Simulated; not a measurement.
# Bilayer HgIBr: surface electronic structure, part 5 of 6

How far below the vacuum do the levels of bilayer HgIBr lie, and where along the normal do they sit?

DFT, PBEsol, plane-wave PAW, default files, scalar-relativistic (the session's first sound run).

So far, ionisation potential, upper face (eV): step 3 (relaxing the atoms, PBEsol) 5.90; step 4 (layer-resolved bands, DOS and potential, PBEsol) 5.90; step 5 (with spin–orbit coupling, PBEsol spin-orbit) 5.59; step 6 (core holes, PBEsol) 5.90.

## 7. Before relaxation

The unrelaxed cell shows how much of the result comes from relaxation.

Contents of input.yaml:

```yaml
crystal:
  lattice:
    - [4.363001512, 0.0, 0.0]
    - [1.456548428, 4.112693627, 0.0]
    - [0.0, 0.0, 25.0139718146]
  atoms:
    - { symbol: I, position: [0.89450345, 0.89450345, 0.700167568] }
    - { symbol: Hg, position: [0.17027564, 0.17027564, 0.629980906] }
    - { symbol: Br, position: [0.43182971, 0.43182971, 0.564206182] }
    - { symbol: I, position: [0.10549655, 0.10549655, 0.435793818] }
    - { symbol: Hg, position: [0.82972436, 0.82972436, 0.365607156] }
    - { symbol: Br, position: [0.56817029, 0.56817029, 0.299832432] }
kpoints:
  mp_grid: { grid: [6, 6, 1] }
scf:
  occupations: { method: fermi_dirac, width: 0.02 }
  n_extra_bands: 14
hamiltonian:
  xc: pbesol
  pseudopotentials: { kind: paw }
output:
  forces: true
  write_potential: true
  volumetric_format: []
  efg: { contact_densities: true }
  dos:
    projected: true
    de: 0.05
    e_range: [-30, 12]
    method: { smearing: { sigma: 0.12, scheme: gaussian } }
  eigenstates:
    kpoints:
      - [0.5, 0.0, 0.0]
      - [0.45833333, 0.0, 0.0]
      - [0.41666667, 0.0, 0.0]
      - [0.375, 0.0, 0.0]
      - [0.33333333, 0.0, 0.0]
      - [0.29166667, 0.0, 0.0]
      # [... 38 more points ...]
      - [0.05, -0.05, 0.0]
      - [0.025, -0.025, 0.0]
    e_range: [-8.0, 6.0]
    unfold:
      supercell_matrix: [[1, 0, 0], [0, 1, 0], [0, 0, 1]]
      layers:
        axis: 3
        edges: [0.139922, 0.402906, 0.403006, 0.596994, 0.597094, 0.860078]
efield:
  axis: 3
  dipole_correction: true
```

On the command line:

```
$ dft run input.yaml --threads 4 --pin off --max-ram 12288MiB --backend cpu --events-out ev --progress --plain --runs-dir out
```

Numbers of over 12 decimals in the logs are rounded to 6 here.

The log of the run:

```text
[...]
Crystal: 6 atoms, lattice volume = 448.843 Å³
Basis set: ecut = 420 eV, 8765 PW (Γ), exchange–correlation on 60×60×360 points (8 copies of the dense FFT grid, shifted against one another)
Bands: 58, of which v1, the nominal top of the filled ones, is band 44 counted from 1 (43 counted from 0)
Symmetry: 2 space group operations
[...]
k-points: 13 of 36 (time reversal used)
[...]
SCF iter   1: F=—  HF=-47675.549993 eV  |F-HF|=—  |Δ(HF+E_count)|=         —  Δρ=1.45e-3  dr2=2.52e-2  ethr=1.77e-3  p=0.061 e·Å  D=2.45e-2 V/Å  ΔV_dip=-0.61 eV  dr2_dipole=4.79e-3  V_vac-E_F(+/−)=5.26/5.87 eV  ⟨swp⟩=10.6  Hψ=4021  notcnv=0  defer=22
[...]
SCF iter   9: F=-47675.547255 eV  HF=-47675.547255 eV  |F-HF|=8.41e-9  |Δ(HF+E_count)|=   9.32e-8  Δρ=1.44e-6  dr2=1.51e-8  ethr=1.14e-10  p=0.117 e·Å  D=4.73e-2 V/Å  ΔV_dip=-1.18 eV  dr2_dipole=1.54e-10  V_vac-E_F(+/−)=4.80/5.99 eV  ⟨swp⟩=21.5  Hψ=6374  notcnv=0
SCF 1 converged in 9 iterations: F = -47675.547255 eV  dr2 = 1.51e-8
[...]
SCF converged after 9 iterations
Free energy (F): -47675.547255 eV
[...]
Internal energy: -47675.547255 eV  (E = F + TS)
E sigma→0 (E₀):  -47675.547255 eV
Fermi energy:    -0.058458 eV
Dipole field:    D = 0.047359 V/Å  (p = 0.117473 e·Å, saw-weighted, corrected)
Work function:   Φ+ = 4.8007 eV   Φ− = 5.9853 eV
[...]
--- Forces (eV/Å), atoms counted from 1 ---
  atom   1  I      0.03748383     0.02648994    -0.16693950
  atom   2  Hg     0.09202657     0.06503546    -0.08667677
  atom   3  Br    -0.13782932    -0.09740440     0.22701195
  atom   4  I     -0.03523725    -0.02490227    -0.12861998
  atom   5  Hg    -0.08915298    -0.06300468    -0.11520174
  atom   6  Br     0.13271800     0.09379222     0.27042610
  max |Σ_I F_I| component: 8.86e-6 eV/Å
[...]
atom   1  I  V_zz =   +71.774577   η = 0.0271   by run symmetry: allowed
            electrostatic potential = -8879.719471 V   contact ρ = 1601689.954284 e/Å³
  atom   2  Hg V_zz =   -42.882134   η = 0.0415   by run symmetry: allowed
            electrostatic potential = -16778.420820 V   contact ρ = 14111558.586003 e/Å³
  atom   3  Br V_zz =   +49.592673   η = 0.0102   by run symmetry: allowed
            electrostatic potential = -4900.423527 V   contact ρ = 292719.573266 e/Å³
  atom   4  I  V_zz =   +71.808370   η = 0.0278   by run symmetry: allowed
            electrostatic potential = -8880.300822 V   contact ρ = 1601691.964611 e/Å³
  atom   5  Hg V_zz =   -43.008578   η = 0.0384   by run symmetry: allowed
            electrostatic potential = -16779.034805 V   contact ρ = 14111560.665091 e/Å³
  atom   6  Br V_zz =   +49.858211   η = 0.0255   by run symmetry: allowed
            electrostatic potential = -4901.078767 V   contact ρ = 292718.585738 e/Å³
--- Band table (eV; the first three rows and the last of 13) ---
  k-point 0: bands = [... 40 lower, -1.5702, -1.5692, -1.1645, -1.0586, 0.9559, 1.7391, 2.8579, 3.4521, ... 10 higher]
  k-point 1: bands = [... 40 lower, -1.6825, -1.5539, -1.4531, -1.0858, 1.1840, 1.8668, 3.2897, 3.8438, ... 10 higher]
  k-point 2: bands = [... 40 lower, -1.7002, -1.6227, -1.4561, -1.0984, 1.2078, 1.8499, 3.3457, 3.9282, ... 10 higher]
  k-point 12: bands = [... 40 lower, -2.1359, -1.9496, -1.5040, -1.3370, 0.9252, 1.5566, 3.3702, 3.9796, ... 10 higher]
```

Wall time 49 s (4 threads of Intel Xeon Platinum 8259CL at 2.50GHz (Skylake/Cascade Lake), shared host); peak memory 1.6 GiB; 3.1 min of CPU time.

Numbers from this step:

```yaml
free_energy: -47675.5473 eV
fermi_energy: -0.05846 eV
gap_on_the_k_mesh: 1.984 eV
share_of_occupied_states_in_no_projected_shell: 0.0073 of the occupied states in the window
ionisation_potential_upper_face: 5.801 eV
upper_vacuum_level_less_the_lowest_empty_level_kohn_sham_affinity: 3.817 eV
ionisation_potential_lower_face: 6.985 eV
```

A(k,E), total over k along the path and E. Zero: valence-band maximum.

Ten even steps from '_' (0.21 eV⁻¹) to '@' (6.07 eV⁻¹), each cell a mean:
```
::::::::----::::::----==----::::::::::::----------==--::::::
::::::--------------==--::::::::::::::------------======----
::::::::::--------::::::::::::::::::::..______....::--------
............::::::::..________________________________..::::
____________________________________________________________
......................::........................::..........
............................................................
______________....____________........__________________....
____________________________________________________________
____________________________________________________________
------------==++====--::::::::::::::::::..........::::--==++
**********%%%%%%%%%%%%##++======================++**##%%%%%%
======++******++++**########**++++++++++++**####%%%%##**++++
--========------------==++++++++++++++++++++++**++==--------
======--::::::..::::::::------==========++====----::::::::..
::::......................::::----------::::::..............
::::::::::::::::::::::::::::::::::::::::::::::::::::::::::::
::::::::..............::::::::::::::::::::::::::::::........
............................................................
******************************########**********************
@@@@@@@@@@@@@@@@@@@@@@@@@@@@@@@@@@@@@@@@@@@@@@@@@@@@@@@@@@@@
++++++++**************++++++++++++++++++++++++++++**********
```
Columns: k along the path (Å⁻¹) from 0 to 2.89 (not evenly spaced); rows upwards: E (eV) from -6.7 to 6.08.

Peaks of A(k,E) at the labelled points: for each region the eleven nearest the zero at most, each over 6 % of that point's highest, and the highest may be left out; weight and spread sum the levels within three half widths or 0.3 eV, so near peaks share levels. Peaks of the spectral function, the first 40 of 164 rows:

```
point  weight on  E (eV)  A (1/eV)  weight near the peak  rms spread of levels (eV)
    S      total   -4.04     2.118                     2                      0.303
    S      total   -3.44     2.185                     1                          0
    S      total   -2.74     2.685                     2                      0.149
    S      total   -2.48       2.9                     3                      0.268
    S      total    -2.1     2.994                     3                      0.258
    S      total    -1.1     3.748                     4                      0.266
    S      total   -0.58     4.585                     5                      0.331
    S      total    2.16     1.831                     1                          0
    S      total     2.8     1.833                     1                          0
    S      total    4.36     1.894                     2                      0.287
    S      total    4.92     1.996                     2                      0.287
    S        top   -6.24     3.314                 4.632                       0.35
    S        top    -5.8     3.635                 3.783                      0.239
    S        top   -4.06     1.368                 0.785                          0
    S        top   -2.74     1.216                 1.067                      0.149
    S        top   -2.52     1.263                 1.102                      0.171
    S        top   -1.06     1.479                 1.672                      0.225
    S        top   -0.66     1.704                   1.7                      0.231
    S        top    2.14     1.104                 0.669                          0
    S        top    4.34     1.266                  0.78                      0.083
    S        top    5.54     1.154                 0.695                          0
    S     middle   -4.04     0.449                 0.476                      0.301
    S     middle   -3.44     0.593                 0.263                          0
    S     middle   -2.74     1.126                 0.864                      0.149
    S     middle    -2.5     1.141                 1.257                       0.27
    S     middle   -2.12     1.134                 1.104                      0.254
    S     middle   -1.16     1.863                 1.335                      0.207
    S     middle   -0.38     1.274                  1.35                       0.22
    S     middle   -0.06     1.452                  1.35                       0.22
    S     middle    2.16     0.575                  0.31                          0
    S     middle     2.8      0.61                 0.336                          0
    S     middle    4.36     0.448                 0.557                       0.28
    S     bottom   -6.08     2.052                 2.774                       0.23
    S     bottom   -5.62     3.378                 4.714                      0.351
    S     bottom    -5.2     3.683                 3.838                      0.238
    S     bottom   -3.44     1.293                 0.732                          0
    S     bottom    -1.9     1.437                 1.235                      0.167
    S     bottom   -0.52     2.138                 1.777                       0.21
    S     bottom     2.8     1.035                 0.629                          0
    S     bottom    4.92     1.073                 0.661                      0.093
```

From the valence-band maximum. Planar mean, electrostatic potential against z:

```
z (Å)  planar mean, electrostatic potential (eV)
  0.0                                       6.39
  0.5                                       6.63
  1.0                                       6.87
  1.5                                       6.99
  2.0                                       6.99
  2.5                                       6.99
  3.0                                       6.99
  3.5                                       6.99
  4.0                                       6.98
  4.5                                       6.98
  5.0                                       6.97
  5.5                                       6.93
  6.0                                       6.72
  6.5                                       5.71
  7.0                                      0.780
  7.5                                      -3.13
  8.0                                     -0.711
  8.5                                    -0.0717
  9.0                                      -2.89
  9.5                                      -2.32
 10.0                                      0.194
 10.5                                      0.399
 11.0                                       1.26
 11.5                                       1.45
 12.0                                       4.65
 12.5                                       5.88
 13.0                                       5.43
 13.5                                       1.68
 14.0                                      -3.40
 14.5                                      -2.29
 15.0                                     0.0303
 15.5                                      -3.14
 16.0                                      -3.38
 16.5                                     -0.783
 17.0                                     -0.366
 17.5                                      0.648
 18.0                                      0.557
 18.5                                       3.36
 19.0                                       5.26
 19.5                                       5.68
 20.0                                       5.77
 20.5                                       5.79
 21.0                                       5.80
 21.5                                       5.80
 22.0                                       5.80
 22.5                                       5.80
 23.0                                       5.80
 23.5                                       5.80
 24.0                                       5.91
 24.5                                       6.15
```

Levels are drawn here with a half width of 0.2 eV, so heights of A(k,E) don't compare between steps with other widths.

The two runs compared:

```
                                                                quantity  this run  base run  difference
                                   ionisation potential, upper face (eV)     5.801    5.8968     -0.0958
upper vacuum level less the lowest empty level (Kohn–Sham affinity) (eV)    3.8173    3.8354     -0.0181
                                                  gap on the k-mesh (eV)    1.9838    2.0614     -0.0776
```

The two runs differ clearly in the gap on the k-mesh: 1.98 eV against 2.06 eV.

## 8. Maps in the surface zone

Analysers record intensity over the zone at fixed energy, so the same weights are taken on a square grid of wave vectors.

Contents of input.yaml:

```yaml
crystal:
  lattice:
    - [4.3630015119, 0.0, 0.0]
    - [1.456548428, 4.1126936271, 0.0]
    - [0.0, 0.0, 25.0139718146]
  atoms:
    - { symbol: I, position: [0.885342496, 0.885342496, 0.6785226922] }
    - { symbol: Hg, position: [0.175457365, 0.175457365, 0.6131599513] }
    - { symbol: Br, position: [0.4504980205, 0.4504980205, 0.5529531719] }
    - { symbol: I, position: [0.113765008, 0.113765008, 0.4473945798] }
    - { symbol: Hg, position: [0.8235203689, 0.8235203689, 0.3823715617] }
    - { symbol: Br, position: [0.5514167416, 0.5514167416, 0.321186105] }
kpoints:
  mp_grid: { grid: [6, 6, 1] }
scf:
  occupations: { method: fermi_dirac, width: 0.02 }
  n_extra_bands: 13
hamiltonian:
  xc: pbesol
  pseudopotentials: { kind: paw }
output:
  forces: true
  write_potential: true
  volumetric_format: []
  eigenstates:
    kpoints:
      - [0.3424096, 0.1606053, 0.0]
      - [0.4246084, 0.1880467, 0.0]
      - [-0.4931928, 0.215488, 0.0]
      - [-0.410994, 0.2429293, 0.0]
      - [-0.3287952, 0.2703706, 0.0]
      - [-0.2465964, 0.297812, 0.0]
      # [... 137 more points ...]
      - [-0.0821988, -0.0274413, 0.0]
      - [0.0, 0.0, 0.0]
    e_range: [-3.0, 1.5]
    unfold:
      supercell_matrix: [[1, 0, 0], [0, 1, 0], [0, 0, 1]]
      layers:
        axis: 3
        edges: [0.161276, 0.416926, 0.417026, 0.582957, 0.583057, 0.838433]
efield:
  axis: 3
  dipole_correction: true
```

The log of the run:

```text
[...]
Crystal: 6 atoms, lattice volume = 448.843 Å³
Basis set: ecut = 420 eV, 8765 PW (Γ), exchange–correlation on 60×60×360 points (8 copies of the dense FFT grid, shifted against one another)
Bands: 57, of which v1, the nominal top of the filled ones, is band 44 counted from 1 (43 counted from 0)
Symmetry: 2 space group operations
[...]
k-points: 13 of 36 (time reversal used)
[...]
SCF iter   1: F=—  HF=-47675.540039 eV  |F-HF|=—  |Δ(HF+E_count)|=         —  Δρ=1.50e-3  dr2=2.47e-2  ethr=1.77e-3  p=0.063 e·Å  D=2.55e-2 V/Å  ΔV_dip=-0.64 eV  dr2_dipole=4.91e-3  V_vac-E_F(+/−)=5.25/5.89 eV  ⟨swp⟩=12.0  Hψ=4058  notcnv=0  defer=22
[...]
SCF iter   9: F=-47675.540295 eV  HF=-47675.540295 eV  |F-HF|=8.77e-9  |Δ(HF+E_count)|=   9.06e-8  Δρ=9.89e-7  dr2=5.39e-9  ethr=1.14e-10  p=0.109 e·Å  D=4.40e-2 V/Å  ΔV_dip=-1.10 eV  dr2_dipole=1.51e-11  V_vac-E_F(+/−)=4.85/5.95 eV  ⟨swp⟩=21.2  Hψ=6235  notcnv=0
SCF 1 converged in 9 iterations: F = -47675.540295 eV  dr2 = 5.39e-9
[...]
SCF converged after 9 iterations
Free energy (F): -47675.540295 eV
[...]
Internal energy: -47675.540295 eV  (E = F + TS)
E sigma→0 (E₀):  -47675.540295 eV
Fermi energy:    -0.041505 eV
Dipole field:    D = 0.044016 V/Å  (p = 0.109181 e·Å, saw-weighted, corrected)
Work function:   Φ+ = 4.8465 eV   Φ− = 5.9475 eV
[...]
--- Forces (eV/Å), atoms counted from 1 ---
  atom   1  I     -0.00622319    -0.00439795     0.07228555
  atom   2  Hg    -0.01939429    -0.01370600     0.05807241
  atom   3  Br     0.01828850     0.01292454     0.02404157
  atom   4  I      0.01735396     0.01226410    -0.03841755
  atom   5  Hg     0.00331636     0.00234368    -0.06397295
  atom   6  Br    -0.01334415    -0.00943035    -0.05201417
  max |Σ_I F_I| component: 5.13e-6 eV/Å
--- Band table (eV; the first three rows and the last of 13) ---
  k-point 0: bands = [... 40 lower, -1.6099, -1.5486, -1.2593, -1.1502, 0.9697, 1.8287, 2.8290, 3.3804, ... 9 higher]
  k-point 1: bands = [... 40 lower, -1.6502, -1.5760, -1.3938, -1.1127, 1.2398, 1.9211, 3.2370, 3.7236, ... 9 higher]
  k-point 2: bands = [... 40 lower, -1.6741, -1.6221, -1.3201, -1.0918, 1.2663, 1.9172, 3.4326, 3.9018, ... 9 higher]
  k-point 12: bands = [... 40 lower, -2.1298, -1.9052, -1.4343, -1.3118, 1.0207, 1.7243, 3.4613, 4.0586, ... 9 higher]
```

Run time: 1.7 min. Hardware: 4 threads; peak memory 2.5 GiB; 6.8 min of CPU time.

Numbers from this step:

```
free energy                                                         : -47675.5403 eV
Fermi energy                                                        : -0.04150 eV
gap on the k-mesh                                                   : 2.061 eV
ionisation potential, upper face                                    : 5.897 eV
upper vacuum level less the lowest empty level (Kohn–Sham affinity) : 3.835 eV
ionisation potential, lower face                                    : 6.998 eV
```

A(k, E = -0.30 eV), top over kx and ky. Zero: valence-band maximum; centre [0, 0, 0]; axes [1, 0, 0], [0, 1, 0].

Ten even steps from '_' (0.30 eV⁻¹) to '@' (1.06 eV⁻¹):
```
______......::==++::________......
____..........--++::________....__
__....________::++--..........____
......________::++==::......______
==--..________::++==....________..
++++--::..__..::**==..________....
::==++==--::::==##==....__......__
__..--++******##%%++::........____
____..::--==**##@@##**==--::..____
____........::++%%##******++--..__
__......__....==##==::::--==++==::
....________..==**::..__..::--++++
..________....==++::________..--==
______......::==++::________......
____..........--++::________....__
__....________::++--..........____
......________::++==::......______
```
Columns: kx (Å⁻¹) from -0.947 to 0.947; rows upwards: ky (Å⁻¹) from -0.947 to 0.947.

A(k, E = -0.80 eV), top over kx and ky. Zero: valence-band maximum; centre [0, 0, 0]; axes [1, 0, 0], [0, 1, 0].

Values in eV⁻¹, 12 rows by 16 columns, each cell a mean:
```
1.37 1.44 1.44 1.36 1.25 1.37 1.58 1.36 1.52 1.49 1.17 1.13 1.18 1.24 1.42 1.71
1.30 1.29 1.28 1.24 1.20 1.28 1.52 1.45 1.44 1.52 1.28 1.20 1.25 1.29 1.31 1.31
1.70 1.47 1.30 1.20 1.12 1.15 1.48 1.52 1.35 1.60 1.39 1.27 1.38 1.45 1.45 1.37
1.34 1.52 1.59 1.51 1.30 1.20 1.48 1.49 1.30 1.69 1.48 1.32 1.42 1.45 1.41 1.31
1.53 1.37 1.34 1.43 1.52 1.61 1.71 1.62 1.59 1.93 1.65 1.35 1.31 1.31 1.27 1.22
1.35 1.60 1.57 1.47 1.33 1.33 1.77 2.20 2.41 2.42 1.99 1.70 1.54 1.37 1.23 1.16
1.16 1.23 1.37 1.54 1.70 1.99 2.42 2.41 2.20 1.77 1.33 1.33 1.47 1.57 1.60 1.35
1.22 1.27 1.31 1.31 1.35 1.65 1.93 1.59 1.62 1.71 1.61 1.52 1.43 1.34 1.37 1.53
1.31 1.41 1.45 1.42 1.32 1.48 1.69 1.30 1.49 1.48 1.20 1.30 1.51 1.59 1.52 1.34
1.37 1.45 1.45 1.38 1.27 1.39 1.60 1.35 1.52 1.48 1.15 1.12 1.20 1.30 1.47 1.70
1.31 1.31 1.29 1.25 1.20 1.28 1.52 1.44 1.45 1.52 1.28 1.20 1.24 1.28 1.29 1.30
1.71 1.42 1.24 1.18 1.13 1.17 1.49 1.52 1.36 1.58 1.37 1.25 1.36 1.44 1.44 1.37
```
Columns: kx (Å⁻¹) from -0.947 to 0.947; rows upwards: ky (Å⁻¹) from -0.947 to 0.947.

Levels are drawn here with a half width of 0.2 eV, so heights of A(k,E) don't compare between steps with other widths.

In the map at -0.30 eV the intensity peaks 0.00 Å⁻¹ from the map's centre (the map runs past the first zone), and 94 % of the points pass 30 % of that peak; the grid step of 0.12 Å⁻¹ is coarse against sharp contours.

[end of part 5 of 6]

[Logs are printed without paths, hosts, clocks, repeated set-up lines and the standing remarks that a program may print on its own settings, such as how far it seeks lower states.]

[Hosts, paths, dates, database ids (printed as entryN), source tags and the programs' standing remarks are cut or masked in the printed files.]

[Maps of the electrostatic potential energy from the program leave out the sawtooth potential of an applied field or a dipole correction, so their vacuum need not be flat; work functions include it.]
